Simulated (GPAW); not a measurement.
## A GW run on CsI (Fm-3m) in GPAW, with inputs changed

Aim: change inputs of a GW run on CsI (Fm-3m) and see what moves.

Program: GPAW 26.7.0. Level of theory: LDA and many-body steps on it, plane waves. Results are calculated unless marked as measured.

This is a report of a sequence of runs, with most program output left out.

## 1. The starting structure

It takes space group Fm-3m (No. 225, cubic). The conventional cell has a = 7.810 Å, b = 7.810 Å, c = 7.810 Å, α = 90.00°, β = 90.00°, γ = 90.00°. Cs has 6 I at 3.91 Å nearest. Nearest to I lie 6 Cs at 3.91 Å. Farther neighbours and most contacts between anions are not listed.

Structure file:

```xyz
2
Lattice="0.0000 3.9051 3.9051 3.9051 0.0000 3.9051 3.9051 3.9051 0.0000" Properties=species:S:1:pos:R:3 pbc="T T T"
Cs    0.0000    0.0000    0.0000
I     3.9051    3.9051    3.9051
```

The cell and positions are those that the Materials Project relaxed with its own functionals (PBE, PBE+U or r2SCAN), kept fixed. This is not the form that CsI usually takes at ambient conditions. Spin-orbit coupling is left out unless a step names it.

## 2. Base

This step: GPAW 26.7.0; G0W0 on LDA, plane waves, PAW.

G0W0 replaces the xc potential by the self-energy, built once from these orbitals. Only a window of levels is corrected, while the sums run over the empty bands that the input names.

run.py

```python
import json
import numpy as np
from gpaw.mpi import world
from gpaw.response.g0w0 import G0W0

gw = G0W0('full.gpw',
    filename='gw',
    kpts=[0],
    bands=(6, 10),
    ecut=39,
    nbands=65,
    integrate_gamma='WS',
    ppa=True)
gw.calculate()
res = {mode: {k: v for k, v in r.items() if k != 'sigma_eskwn'}
       for mode, r in gw.all_results.items()}

if world.rank == 0:
    with open('result.json', 'w') as f:
        json.dump(res, f, default=lambda x: x.tolist())
```

Command:

```bash
$ mpirun -n 4 gpaw python run.py
```

The job ended after 16 s (4 MPI ranks of Arm Neoverse V2, shared host; peak memory 1.3 GiB; 65 s of CPU time).

Numbers from this step:

```
G0W0 gap on the points computed              : 5.456 eV
least direct G0W0 gap on the computed points : 5.456 eV
Z at the valence top                         : 0.8253
Z at the conduction bottom                   : 0.8643
starting gap on the mesh                     : 3.542 eV
k of the valence top                         : 0, 0, 0
k of the conduction bottom                   : 0, 0, 0
```

The gap on the mesh goes from 3.54 eV to 5.46 eV, a correction of +1.91 eV.

## 3. Treatment of q = 0

Changes to run.py since step 2:

```diff
@@ -9,5 +9,5 @@
     bands=(6, 10),
-    ecut=39,
-    nbands=65,
-    integrate_gamma='WS',
+    ecut=52,
+    nbands=101,
+    integrate_gamma='sphere',
     ppa=True)
```

Command:

```bash
$ mpirun -n 4 gpaw python run.py
```

It took 25 s on 4 MPI ranks; peak memory 1.2 GiB; 99 s of CPU time.

Numbers from this step:

- G0W0 gap on the points computed: 5.672 eV
- least direct G0W0 gap on the computed points: 5.672 eV
- Z at the valence top: 0.8230
- Z at the conduction bottom: 0.8670
- starting gap on the mesh: 3.542 eV
- k of the valence top: 0, 0, 0
- k of the conduction bottom: 0, 0, 0

Against G0W0 in GPAW (4×4×4 mesh, 65 bands, screening to 39 eV, Godby-Needs plasmon pole), the gap moves by +0.216 eV.

## 4. Point outside the list

Changes to run.py since step 3:

```diff
@@ -7,3 +7,3 @@
     filename='gw',
-    kpts=[0],
+    kpts=[13],
     bands=(6, 10),
@@ -11,3 +11,3 @@
     nbands=101,
-    integrate_gamma='sphere',
+    integrate_gamma='WS',
     ppa=True)
```

Command:

```bash
$ mpirun -n 4 gpaw python run.py
```

The job ended after 12 s (4 MPI ranks; peak memory 0.58 GiB).

The run stopped with an error after 12 s.

The program's words: IndexError: index 13 is out of bounds for axis 0 with size 8

The fault put into this input: point outside the list.

## 5. The runs together

Times are wall times on 4 MPI ranks of Arm Neoverse V2, shared host, good to a factor of about two.

| run | mesh | bands | screening cutoff (eV) | DFT gap (eV) | gap on the mesh (eV) | direct (eV) | time |
| --- | --- | --- | --- | --- | --- | --- | --- |
| base | 4×4×4 | 65 | 39 | 3.542 | 5.456 | 5.456 | 16 s |
| treatment of q = 0 | 4×4×4 | 101 | 52 | 3.542 | 5.672 | 5.672 | 25 s |

## 6. Results

```yaml
base: 5.456 eV
treatment_of_q_0: 5.672 eV
known_limits: not at the basis limit; no spin-orbit coupling
```

Treatment of q = 0: +0.216 eV against base (keys changed: ecut_chi, nbands and integrate_gamma; the shift is their joint effect). Bands and cutoff are finite, so the gap is not at the basis limit. The miss can reach some tenths of an eV and take either sign; the mesh is an error of its own. These stock PAW sets were not made for GW; the filled d or f shell of I lies in the frozen core, which bears on start and correction. In the G0W0 runs levels were corrected at 1 k point alone, so a gap called «on the mesh» is the least over those, and an edge elsewhere would be missed. The many-body steps are scalar-relativistic: spin-orbit coupling is not in them.

[Paths, hosts, dates, memory and timing lines, banners, echoed tables and standing remarks are left out of the program output.]

[Logs are printed without paths, hosts, clocks, repeated set-up lines and the standing remarks that a program may print on its own settings, such as how far it seeks lower states.]

[Runs of the session that timed out or met a known fault of the program may be left out.]

[Hosts, paths, dates, database ids (printed as entryN), source tags and the programs' standing remarks are cut or masked in the printed files.]
